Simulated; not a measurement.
# AlN (F-43m): Na_Al, q = +1

One charge state (+1) of a substitutional impurity in AlN (F-43m), run in a cell of 54 host atoms with 1 Al taken out and 1 Na put in.

Main program and level: unnamed code; plane-wave PAW DFT, r2SCAN; relaxation and single points of a defect supercell at fixed charge in a uniform background.

## (1) Set-up

The cell holds 54 atoms: 26 Al, 27 N and 1 Na. Its edges and angles: a = 9.269 Å, b = 9.269 Å, c = 9.269 Å, α = 60.0°, β = 60.0°, γ = 60.0°. It derives from AlN (space group F-43m). Nearest the centre at fractional (0.333, 0.667, 0.667): Na35 at 0.00 Å, N34 at 1.89 Å, N30 at 1.89 Å, N18 at 1.89 Å, N36 at 1.89 Å, Al23 at 3.09 Å, Al31 at 3.09 Å, Al5 at 3.09 Å. The cell carries charge +1.

As a file:

```xyz
54
Lattice="0.0000 6.5542 6.5542 6.5542 0.0000 6.5542 6.5542 6.5542 0.0000" Properties=species:S:1:pos:R:3 pbc="T T T"
Al    0.0000    0.0000    0.0000
N     1.0924    1.0924    1.0924
Al    2.1847    2.1847    0.0000
N     3.2771    3.2771    1.0924
Al    4.3695    4.3695    0.0000
N     5.4618    5.4618    1.0924
Al    2.1847    0.0000    2.1847
N     3.2771    1.0924    3.2771
Al    4.3695    2.1847    2.1847
N     5.4618    3.2771    3.2771
Al    6.5542    4.3695    2.1847
N     7.6466    5.4618    3.2771
Al    4.3695    0.0000    4.3695
N     5.4618    1.0924    5.4618
Al    6.5542    2.1847    4.3695
N     7.6466    3.2771    5.4618
Al    8.7389    4.3695    4.3695
N     9.8313    5.4618    5.4618
Al    0.0000    2.1847    2.1847
N     1.0924    3.2771    3.2771
Al    2.1847    4.3695    2.1847
N     3.2771    5.4618    3.2771
Al    4.3695    6.5542    2.1847
N     5.4618    7.6466    3.2771
Al    2.1847    2.1847    4.3695
N     3.2771    3.2771    5.4618
Al    4.3695    4.3695    4.3695
N     5.4618    5.4618    5.4618
Al    6.5542    6.5542    4.3695
N     7.6466    7.6466    5.4618
Al    4.3695    2.1847    6.5542
N     5.4618    3.2771    7.6466
Al    6.5542    4.3695    6.5542
N     7.6466    5.4618    7.6466
Na    8.7389    6.5542    6.5542
N     9.8313    7.6466    7.6466
Al    0.0000    4.3695    4.3695
N     1.0924    5.4618    5.4618
Al    2.1847    6.5542    4.3695
N     3.2771    7.6466    5.4618
Al    4.3695    8.7389    4.3695
N     5.4618    9.8313    5.4618
Al    2.1847    4.3695    6.5542
N     3.2771    5.4618    7.6466
Al    4.3695    6.5542    6.5542
N     5.4618    7.6466    7.6466
Al    6.5542    8.7389    6.5542
N     7.6466    9.8313    7.6466
Al    4.3695    4.3695    8.7389
N     5.4618    5.4618    9.8313
Al    6.5542    6.5542    8.7389
N     7.6466    7.6466    9.8313
Al    8.7389    8.7389    8.7389
N     9.8313    9.8313    9.8313
```

Known beforehand: the electronic dielectric constant, 4.64, and the static one, 8.51, computed on the host (DFPT, PBEsol, on the r2SCAN cell), and a cell off the functional's own equilibrium shifts the ionic part.

The cell's shortest repeat is 9.3 Å.

The run is spin-polarised, with the moment locked to 3 μB.

## (2) Relaxing the atoms, r2SCAN

Random displacements of about 0.05 Å break the site symmetry at the start, so that the relaxation can reach a distorted minimum if there is one. Forces are taken at one point at (¼, ¼, ¼). The cell holds 1 electron fewer than the neutral one, with a uniform background that keeps it neutral on the whole. The moment is locked at 3 μB to get this spin state; other moments, where tried, are runs of their own.

The input, qp1_M3.relax/input.yaml:

```yaml
crystal:
  lattice:
    - [0.0, 6.55418986, 6.55418986]
    - [6.55418986, 0.0, 6.55418986]
    - [6.55418986, 6.55418986, 0.0]
  atoms:
    - { symbol: Al, position: [0.0, 0.0, 0.0] }
    - { symbol: "N", position: [0.08333333, 0.08333333, 0.08333333] }
    - { symbol: Al, position: [0.0, 0.0, 0.33333333] }
    - { symbol: "N", position: [0.08333333, 0.08333333, 0.41666667] }
    - { symbol: Al, position: [0.0, 0.0, 0.66666667] }
    - { symbol: "N", position: [0.08333333, 0.08333333, 0.75] }
    - { symbol: Al, position: [0.0, 0.33333333, 0.0] }
    - { symbol: "N", position: [0.08333333, 0.41666667, 0.08333333] }
    - { symbol: Al, position: [0.0, 0.33333333, 0.33333333] }
    - { symbol: "N", position: [0.08333333, 0.41666667, 0.41666667] }
    - { symbol: Al, position: [0.0, 0.33333333, 0.66666667] }
    - { symbol: "N", position: [0.08333333, 0.41666667, 0.75] }
    - { symbol: Al, position: [0.0, 0.66666667, 0.0] }
    - { symbol: "N", position: [0.08333333, 0.75, 0.08333333] }
    - { symbol: Al, position: [0.0, 0.66666667, 0.33333333] }
    - { symbol: "N", position: [0.08333333, 0.75, 0.41666667] }
    - { symbol: Al, position: [0.0, 0.66666667, 0.66666667] }
    - { symbol: "N", position: [0.08333333, 0.75, 0.75] }
    - { symbol: Al, position: [0.33333333, 0.0, 0.0] }
    - { symbol: "N", position: [0.41666667, 0.08333333, 0.08333333] }
    - { symbol: Al, position: [0.33333333, 0.0, 0.33333333] }
    - { symbol: "N", position: [0.41666667, 0.08333333, 0.41666667] }
    - { symbol: Al, position: [0.33333333, 0.0, 0.66666667] }
    - { symbol: "N", position: [0.41666667, 0.08333333, 0.75] }
    - { symbol: Al, position: [0.33333333, 0.33333333, 0.0] }
    - { symbol: "N", position: [0.41666667, 0.41666667, 0.08333333] }
    - { symbol: Al, position: [0.33333333, 0.33333333, 0.33333333] }
    - { symbol: "N", position: [0.41666667, 0.41666667, 0.41666667] }
    - { symbol: Al, position: [0.33333333, 0.33333333, 0.66666667] }
    - { symbol: "N", position: [0.41666667, 0.41666667, 0.75] }
    - { symbol: Al, position: [0.33333333, 0.66666667, 0.0] }
    - { symbol: "N", position: [0.41666667, 0.75, 0.08333333] }
    - { symbol: Al, position: [0.33333333, 0.66666667, 0.33333333] }
    - { symbol: "N", position: [0.41666667, 0.75, 0.41666667] }
    - { symbol: Na, position: [0.33333333, 0.66666667, 0.66666667] }
    - { symbol: "N", position: [0.41666667, 0.75, 0.75] }
    - { symbol: Al, position: [0.66666667, 0.0, 0.0] }
    - { symbol: "N", position: [0.75, 0.08333333, 0.08333333] }
    - { symbol: Al, position: [0.66666667, 0.0, 0.33333333] }
    - { symbol: "N", position: [0.75, 0.08333333, 0.41666667] }
    - { symbol: Al, position: [0.66666667, 0.0, 0.66666667] }
    - { symbol: "N", position: [0.75, 0.08333333, 0.75] }
    - { symbol: Al, position: [0.66666667, 0.33333333, 0.0] }
    - { symbol: "N", position: [0.75, 0.41666667, 0.08333333] }
    - { symbol: Al, position: [0.66666667, 0.33333333, 0.33333333] }
    - { symbol: "N", position: [0.75, 0.41666667, 0.41666667] }
    - { symbol: Al, position: [0.66666667, 0.33333333, 0.66666667] }
    - { symbol: "N", position: [0.75, 0.41666667, 0.75] }
    - { symbol: Al, position: [0.66666667, 0.66666667, 0.0] }
    - { symbol: "N", position: [0.75, 0.75, 0.08333333] }
    - { symbol: Al, position: [0.66666667, 0.66666667, 0.33333333] }
    - { symbol: "N", position: [0.75, 0.75, 0.41666667] }
    - { symbol: Al, position: [0.66666667, 0.66666667, 0.66666667] }
    - { symbol: "N", position: [0.75, 0.75, 0.75] }
  host:
    repeats: [3, 3, 3]
    atoms:
      - { symbol: Al, position: [0.0, 0.0, 0.0] }
      - { symbol: "N", position: [0.25, 0.25, 0.25] }
total_charge: 1
basis:
  ecutwfc: 500
  xc_grid: 2
hamiltonian:
  xc: r2scan
  pseudopotentials: { kind: paw, paw: { folder: soft_1 } }
kpoints:
  mp_grid: { grid: [1, 1, 1], shift: [0.25, 0.25, 0.25] }
magnetization:
  spin_polarized: true
  initial_magnetization: 3
  spin_locking: { lock_magnetization: hard }
scf:
  occupations: { method: fixed }
  max_iter: 60
output:
  forces: true
  charged_corrections:
    epsilon: 4.64
    static_epsilon: 8.51
    defect_position: [0.333333, 0.666667, 0.666667]
relax:
  f_tol: 0.02
  max_steps: 80
  random_displacement: { amplitude: 0.05, seed: 440 }
checkpoint:
  write: "../qp1_M3.relax.run"
  compress: false
  write_wavefunctions: true
  write_every: 100000
```

On the command line:

```console
dft run input.yaml --threads 4 --pin off --max-ram 7536MiB --backend cpu --events-out ev --progress --plain --runs-dir out
```

Numbers of over 12 decimals in the logs are rounded to 6 here.

Log:

```text
[... repeated set-up lines and file paths are left out, and long positions are rounded to six places ...]
Warning: This run holds its total moment fixed (magnetization.spin_locking.lock_magnetization: hard) and mixes its density by anderson or broyden (scf.mixing.algorithm, typed or taken by auto). [...]
Engine: dft, aarch64-unknown-linux-gnu
Pseudopotentials: kind: paw
Pseudopotential: Al, paw, valence charge 3, recommended cutoff 500 eV (meta_gga), soft_1/Al.paw
Pseudopotential: N, paw, valence charge 5, recommended cutoff 500 eV (meta_gga), soft_1/N.paw
Pseudopotential: Na, paw, valence charge 9, recommended cutoff 500 eV (meta_gga), soft_1/Na.paw
Functional definition: r2SCAN
  parameter k0 = 0.174
  parameter k1 = 0.065
  parameter a1 = 4.9479
  exchange = r2scan_x(k0 = k0, k1 = k1, a1 = a1)
  correlation = r2scan_c
Crystal: 54 atoms, lattice volume = 563.102 Å³
Basis set: ecut = 500 eV, 14331 PW (Γ), exchange–correlation on 144×144×144 points (8 copies of the dense FFT grid, shifted against one another)
Bands: 166, of which v1, the nominal top of the filled ones, is band 111 counted from 1 (110 counted from 0)
Symmetry: 1 space group operations
k-points: 1
Non-local potential: Al, projectors of the file, l = 0: 2, l = 1: 2, l = 2: 1
Non-local potential: N, projectors of the file, l = 0: 2, l = 1: 2, l = 2: 1
Non-local potential: Na, projectors of the file, l = 0: 3, l = 1: 2, l = 2: 1
PAW form: soft (Blöchl's): semilocal exchange-correlation on the pseudo side does not see the compensation charge
PAW frozen core: Al, regenerated for the run's functional (the file was generated under x = pbe(κ = 0.804, μ = 0.219515), c = pbe(β = 0.066725))
PAW frozen core: N, regenerated for the run's functional (the file was generated under x = pbe(κ = 0.804, μ = 0.219515), c = pbe(β = 0.066725))
PAW frozen core: Na, regenerated for the run's functional (the file was generated under x = pbe(κ = 0.804, μ = 0.219515), c = pbe(β = 0.066725))
PAW one-centre angular grid: Al, 302 points (default); XC on 160 Gauss nodes
PAW one-centre angular grid: N, 302 points (default); XC on 160 Gauss nodes
PAW one-centre angular grid: Na, 302 points (default); XC on 317 of its mesh's 2451 points in the sphere
Initial density: superposition of atomic densities (chi_scale 0.1, normalization cell, long waves kept (reshape's long-wave potential 0.16 eV rms))
Starting moments: Σ|m| = 3 μB on 54 of 54 sites
Initial wavefunctions: pseudopotential atomic-orbital guess
Functional: x = r2scan, c = r2scan; τ floored in thin density (d = 2e-4 eV/Å³)
SCF iter   1: F=—  HF=-26040.262907 eV  |F-HF|=—  |Δ(HF+E_count)|=         —  Δρ=7.16e-2 (↑7.16e-2 ↓6.81e-2)  dr2=1.45e2  dr2_τ=3.64e0  dr2_m=2.73e-1  M=3.000 μB ∫|m|=3.003 μB  β_m=1.20  ethr=3.10e-3  ⟨swp⟩=5.0  Hψ=1068  notcnv=0  defer=100
preconditioner: auto → Resta (q_TF=auto, 2.334 Å⁻¹)  ε∞=3.3  [insulator: Δε(μ)=0.040 eV  Ē_g=14.975 eV  n_scr=112 (ndim 8)  ℏωp=22.8 eV  f_vac=0.000  ε∞_Penn≈3.3]
spin=Collinear: Resta preconditioning applied to the charge; magnetization (m = ρ↑ − ρ↓) channel mixes plain (no charge-response kernel on spin).
SCF iter   2: F=—  HF=-26012.801544 eV  |F-HF|=—  |Δ(HF+E_count)|=    2.75e1  Δρ=4.47e-2 (↑3.67e-2 ↓4.47e-2)  dr2=3.89e1  dr2_τ=5.07e-1  dr2_m=1.21e0  M=3.000 μB ∫|m|=3.576 μB  β_m=1.20  ethr=3.10e-3  ⟨swp⟩=3.0  Hψ=583  notcnv=0  defer=104  κ⁻¹=1.0e0(r=1)
SCF iter   3: F=—  HF=-26008.805421 eV  |F-HF|=—  |Δ(HF+E_count)|=    4.00e0  Δρ=2.23e-2 (↑2.23e-2 ↓2.08e-2)  dr2=8.89e0  dr2_τ=1.12e-1  dr2_m=8.89e-2  M=3.000 μB ∫|m|=3.510 μB  β_m=1.20  ethr=3.10e-3  ⟨swp⟩=2.5  Hψ=578  notcnv=0  defer=104  κ⁻¹=1.8e-1(r=2)
SCF iter   4: F=—  HF=-26009.442261 eV  |F-HF|=—  |Δ(HF+E_count)|=   6.37e-1  Δρ=1.37e-2 (↑1.37e-2 ↓1.33e-2)  dr2=2.22e0  dr2_τ=3.59e-2  dr2_m=1.46e-2  M=3.000 μB ∫|m|=3.470 μB  β_m=1.20  ethr=3.10e-3  ⟨swp⟩=3.0  Hψ=516  notcnv=0  defer=104  κ⁻¹=1.9e-2(r=3)
SCF iter   5: F=—  HF=-26009.745088 eV  |F-HF|=—  |Δ(HF+E_count)|=   3.03e-1  Δρ=7.86e-3 (↑7.68e-3 ↓7.86e-3)  dr2=6.92e-1  dr2_τ=1.07e-2  dr2_m=4.13e-3  M=3.000 μB ∫|m|=3.421 μB  β_m=1.20  ethr=1.01e-3  ⟨swp⟩=2.0  Hψ=295  notcnv=0  defer=106  κ⁻¹=4.3e-3(r=4)
SCF iter   6: F=—  HF=-26009.830653 eV  |F-HF|=—  |Δ(HF+E_count)|=   8.56e-2  Δρ=1.82e-3 (↑1.61e-3 ↓1.82e-3)  dr2=3.16e-2  dr2_τ=9.64e-4  dr2_m=3.60e-3  M=3.000 μB ∫|m|=3.409 μB  β_m=1.20  ethr=3.13e-4  ⟨swp⟩=3.0  Hψ=455  notcnv=0  defer=105  κ⁻¹=6.5e-4(r=5)
SCF iter   7: F=—  HF=-26009.842259 eV  |F-HF|=—  |Δ(HF+E_count)|=   1.16e-2  Δρ=9.29e-4 (↑9.10e-4 ↓9.29e-4)  dr2=1.05e-2  dr2_τ=2.42e-4  dr2_m=3.19e-4  M=3.000 μB ∫|m|=3.411 μB  β_m=1.20  ethr=1.43e-5  ⟨swp⟩=2.0  Hψ=421  notcnv=0  defer=107  κ⁻¹=6.9e-5(r=6)
SCF iter   8: F=—  HF=-26009.845027 eV  |F-HF|=—  |Δ(HF+E_count)|=   2.77e-3  Δρ=4.56e-4 (↑4.19e-4 ↓4.56e-4)  dr2=2.10e-3  dr2_τ=4.18e-5  dr2_m=4.17e-5  M=3.000 μB ∫|m|=3.414 μB  β_m=1.20  ethr=4.75e-6  ⟨swp⟩=2.0  Hψ=436  notcnv=0  defer=107  κ⁻¹=1.3e-5(r=7)
SCF iter   9: F=—  HF=-26009.845444 eV  |F-HF|=—  |Δ(HF+E_count)|=   4.17e-4  Δρ=2.54e-4 (↑2.18e-4 ↓2.54e-4)  dr2=7.10e-4  dr2_τ=1.10e-5  dr2_m=1.50e-5  M=3.000 μB ∫|m|=3.414 μB  β_m=1.20  ethr=9.52e-7  ⟨swp⟩=2.0  Hψ=336  notcnv=0  defer=107  κ⁻¹=4.0e-6(r=8)
[...]
relax step   6: F+E_penalty+E_count = -26014.26188553 eV  Δ(F+E_penalty+E_count) = -1.409e-7 eV  max|allowed force component| = 1.134e-2 eV/Å  Δτ_max = 0.0000 Å  (3 SCF iters, accepted)
NSCF: frozen V_eff on 1 k-points
the band table was solved once a step of the walk had ended and its energy, with any forces and stress, was formed, with the checks that follow a solve (1889 applications of the Hamiltonian). They found nothing against the state; [...]
iter 1 solved again at ethr=1.85e-11 eV; its pass at ethr=3.10e-3 eV (dr2=4.10e-8 eV) is discarded
SCF iter   1: F=—  HF=-26014.261885 eV  |F-HF|=—  |Δ(HF+E_count)|=         —  Δρ=1.93e-6 (↑1.91e-6 ↓1.93e-6)  dr2=4.10e-8  dr2_τ=1.55e-9  dr2_m=2.85e-9  M=3.000 μB ∫|m|=3.378 μB  β_m=1.20  ethr=1.85e-11  ⟨swp⟩=1.0  Hψ=922  notcnv=0
SCF iter   2: F=-26014.261886 eV  HF=-26014.261886 eV  |F-HF|=1.29e-8  |Δ(HF+E_count)|=   2.42e-8  Δρ=1.36e-6 (↑1.26e-6 ↓1.36e-6)  dr2=2.62e-8  dr2_τ=3.87e-10  dr2_m=4.69e-10  M=3.000 μB ∫|m|=3.378 μB  ethr=1.85e-11  ⟨swp⟩=3.0  Hψ=733  notcnv=0
SCF 7 converged in 2 iterations: F = -26014.261886 eV  dr2 = 2.62e-8
NSCF: frozen V_eff on 1 k-points
the band table was solved once a step of the walk had ended and its energy, with any forces and stress, was formed, with the checks that follow a solve (1278 applications of the Hamiltonian). They found nothing against the state; [...]
SCF converged after 2 iterations
Stability not checked: this state was not tested for a lower state beside it, because the mixer in use, unlike msr1, does not test its closes by its own steps (another_mixer; see scf.mixing.algorithm and scf.lower_state_search)
Magnetization: 3.0000 μB (112.0000 up, 109.0000 down)
Absolute magnetization: 3.3836 μB (∫|ρ↑−ρ↓|, with the PAW one-centre terms)
Spin contamination: 0.0306 ħ² per cell (⟨S²⟩ above its minimum at these occupations)
Per-site moments (μB) at R_I (Å): [(6.418895591515016e-6, 0.779182), (-0.000215494, 0.777728), (3.365320883171212e-6, 0.779341), [... 51 left out ...]
Free energy (F): -26014.261886 eV
Harris-Foulkes:  -26014.261886 eV  (|F-HF|=1.29e-8)
Internal energy: -26014.261886 eV  (E = F + TS)
E sigma→0 (E₀):  -26014.261886 eV
Fermi energy:    6.559034 (↑ 6.559034, ↓ 6.555795) eV
--- Per-component energies (eV) ---
  E_band       = 102.363299
  E_kinetic    = 4342.625352
  E_local      = -7122.177460  (includes V_loc(G=0)·N_el)
  E_nonlocal   = 1451.643701
  E_hartree    = 2609.589270
  E_xc         = -2588.399862
  E_vxc        = -3186.374807  (∫ρ·V_xc dr)
  E_paw        = -16158.551116  (= ΣΔE_a)
  E_vpaw       = -774.195929  (= ΣTr[D̂ρ^β])
  E_aug_tail   = -0.000278  (compensation charges beyond the density's cutoff)
  E_vtau       = 171.664247  (kinetic-family band-sum trace: ∫τ·v_τ [+ j·A + Jᵃ·Aᵃ] dr)
  E_ewald      = -8546.604165
  E_core_change = -2.387327  (= ΣΔE_core)
  E_smearing   = -0.000000  (= −TS)
  E_closure    = 0.000000  (closes the sum)
  E_deformation_potential = 17.162384  (in the stress; not in F)
  Σ components = -26014.261886   (vs F -26014.261886, Δ=0.00e0)
--- Forces (eV/Å), atoms counted from 1 ---
  atom   1  Al    -0.00450236    -0.00608789    -0.00351449
  atom   2  N     -0.00576539     0.00782033     0.00776346
  [... 2 atoms left out ...]
  atom   5  Al     0.00125152     0.00453513     0.00831087
  [... 7 atoms left out ...]
  atom  13  Al     0.00124381     0.01093982     0.00136086
  [... 4 atoms left out ...]
  atom  18  N      0.00970760    -0.00157141     0.00123038
  [... 4 atoms left out ...]
  atom  23  Al    -0.00625848     0.00997037    -0.00831427
  [... 6 atoms left out ...]
  atom  30  N     -0.00103135     0.00471774    -0.00195493
  atom  31  Al    -0.00640865    -0.00238445     0.00790373
  [... 2 atoms left out ...]
  atom  34  N      0.00248705    -0.00177220     0.00856309
  atom  35  Na    -0.00656316     0.00164389    -0.00090630
  atom  36  N      0.00955516     0.00166717     0.00811679
  [... 16 atoms left out ...]
  atom  53  Al     0.00993116    -0.00219909    -0.00818263
  [... 1 atom left out ...]
  max |Σ_I F_I| component: 1.84e-2 eV/Å
--- Charged-cell corrections in eV (Makov–Payne, q = +1.000 e, ε = 8.510) ---
  F (periodic)     = -26014.261886  (uncorrected; the corrections below are reported, never added to it)
  E_corr1          = +0.295917  (monopole, q²α_M/2εL)
  F Makov-Payne    = -26013.965969  (F + E_corr1; no measured alignment; for a localised charge, not one spread in a band: unchecked)
  no potential alignment in this run, which stands beside a crystal: run the host's input off dft write-host-input, and read the two finished runs by dft place-levels (neither reads a slab, a wire or a sheet, whose cell leaves a vacuum)
--- Band table (eV) ---
  k-point 0 ↑: bands = ["-45.3005", "-15.8157", "-15.8053", "-15.8052", [... 158 left out ...] "18.2143", "18.5690", "18.7242", "18.7245"]
  k-point 0 ↓: bands = ["-45.2567", "-15.7516", "-15.7418", "-15.7417", [... 158 left out ...] "18.3025", "18.6158", "18.7633", "18.7635"]
--- Relaxed structure (6 steps of the walk, 6 accepted, 0 SCFs on fresh bases) ---
  F+E_penalty+E_count = -26014.26188553 eV   max|allowed force component| = 1.134e-2 eV/Å
  atoms:
    - { symbol: Al, position: [-0.000480, 0.000657, -0.000276] }
    - { symbol: N, position: [0.083419, 0.083929, 0.082939] }
    [... 2 atoms left out ...]
    - { symbol: Al, position: [-0.002841, 0.007124, 0.663988] }
    [... 7 atoms left out ...]
    - { symbol: Al, position: [-0.002853, 0.664970, 0.006124] }
    [... 4 atoms left out ...]
    - { symbol: N, position: [0.045347, 0.763289, 0.762319] }
    [... 4 atoms left out ...]
    - { symbol: Al, position: [0.330895, 0.008756, 0.663869] }
    [... 6 atoms left out ...]
    - { symbol: N, position: [0.429316, 0.379482, 0.762295] }
    - { symbol: Al, position: [0.330855, 0.664841, 0.007765] }
    [... 2 atoms left out ...]
    - { symbol: N, position: [0.429348, 0.763242, 0.378377] }
    - { symbol: Na, position: [0.334065, 0.668372, 0.667206] }
    - { symbol: N, position: [0.430683, 0.764536, 0.763607] }
    [... 16 atoms left out ...]
    - { symbol: Al, position: [0.674835, 0.664825, 0.663792] }
    [... 1 atom left out ...]
```

Run time: 3.2 min. Hardware: 4 threads of Arm Neoverse N1, shared host; peak memory 1.8 GiB; 12 min of CPU time.

The steps of the relaxation:

```
step  energy less that of the first step (eV)  largest force component (eV/Å)
   1                                   0.0000                          3.6489
   2                                  -2.9659                          1.9856
   3                                  -4.3939                          0.1684
   4                                  -4.4087                          0.2001
   5                                  -4.4162                          0.0114
   6                                  -4.4162                          0.0113
```

The atoms that moved most (Å, from the sites as typed, ahead of the random displacement, the mean shift of all atoms taken out):

```
atom      dx      dy      dz  length
 N36   0.183   0.184   0.183   0.318
 N18   0.166  -0.165  -0.166   0.287
 N34  -0.166  -0.165   0.166   0.287
 N30  -0.165   0.166  -0.165   0.286
Al53  -0.032   0.037   0.038   0.062
Al31   0.037   0.037  -0.032   0.062
Al23   0.038  -0.032   0.038   0.062
Al33  -0.032  -0.032  -0.025   0.052
```

The largest force component ends at 0.0113 eV/Å, within the tolerance of 0.02 eV/Å. The energy fell by 4.42 eV, counted from the randomly displaced start.

Neighbours of Na35 at the end:

```csv
atom,distance (Å)
N18,2.185
N34,2.186
N30,2.186
N36,2.189
Al23,3.125
Al31,3.126
Al53,3.127
Al5,3.131
Al21,3.132
Al13,3.132
Al25,3.133
Al51,3.134
Al47,3.134
Al17,3.151
Al29,3.152
Al33,3.152
```

(Part 1 of 2 ends here.)

[Logs are printed without paths, hosts, clocks, repeated set-up lines and the standing remarks that a program may print on its own settings, such as how far it seeks lower states.]

[Hosts, paths, dates, database ids (printed as entryN), source tags and the programs' standing remarks are cut or masked in the printed files.]

[A defect's name tells the site on which it was built; relaxed atoms can leave that site.]

[For some hosts the program warned that the k-mesh of the response run may be too coarse for force constants and the static dielectric constant; such warnings are not shown here.]
